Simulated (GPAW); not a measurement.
Computed results, one entry a study.

```cif
data_srte
_symmetry_space_group_name_H-M 'Fm-3m'
_symmetry_Int_Tables_number 225
_cell_length_a 6.7117
_cell_length_b 6.7117
_cell_length_c 6.7117
_cell_angle_alpha 90.000
_cell_angle_beta 90.000
_cell_angle_gamma 90.000
_cell_volume 302.34
loop_
_atom_site_label
_atom_site_type_symbol
_atom_site_symmetry_multiplicity
_atom_site_Wyckoff_symbol
_atom_site_fract_x
_atom_site_fract_y
_atom_site_fract_z
_atom_site_occupancy
Sr1 Sr 4 a 0.00000 0.00000 0.00000 1
Te1 Te 4 b 0.50000 0.00000 0.00000 1
_calc_subject 'Quasiparticle gap of SrTe (Fm-3m) in GPAW'
_calc_method 'DFT, PBE, plane waves, PAW (and 1 further level or step)'
_calc_program 'GPAW 26.7.0'
_calc_settings_of_one_run 'cutoff 450 eV, GPAW PAW setups 1.2.1 data release, 4×4×4 k-mesh, nbands 132'
_calc_cost '3 runs, 48 s in all on 4 MPI ranks of Arm Neoverse V1, shared host (the runs of this entry)'
_calc_notes 'The cell and positions are those that the Materials Project relaxed with its own functionals (PBE, PBE+U or r2SCAN), kept fixed. Limits: no spin-orbit coupling. Bands and cutoff are finite, so the gap is not at the basis limit. The miss can reach some tenths of an eV and take either sign; the mesh is an error of its own.'
_calc_pbe_gap '1.79 eV, indirect'
_calc_g0w0_gap_on_the_mesh '2.83 eV'
_calc_gw_settings '4×4×4 mesh, 122 bands, screening to 80 eV, Godby-Needs plasmon pole'
_calc_known_limits 'not at the basis limit; no spin-orbit coupling'
```

[Paths, hosts, dates, memory and timing lines, banners, echoed tables and standing remarks are left out of the program output.]

[Logs are printed without paths, hosts, clocks, repeated set-up lines and the standing remarks that a program may print on its own settings, such as how far it seeks lower states.]

[Runs of the session that timed out or met a known fault of the program may be left out.]

[Hosts, paths, dates, database ids (printed as entryN), source tags and the programs' standing remarks are cut or masked in the printed files.]
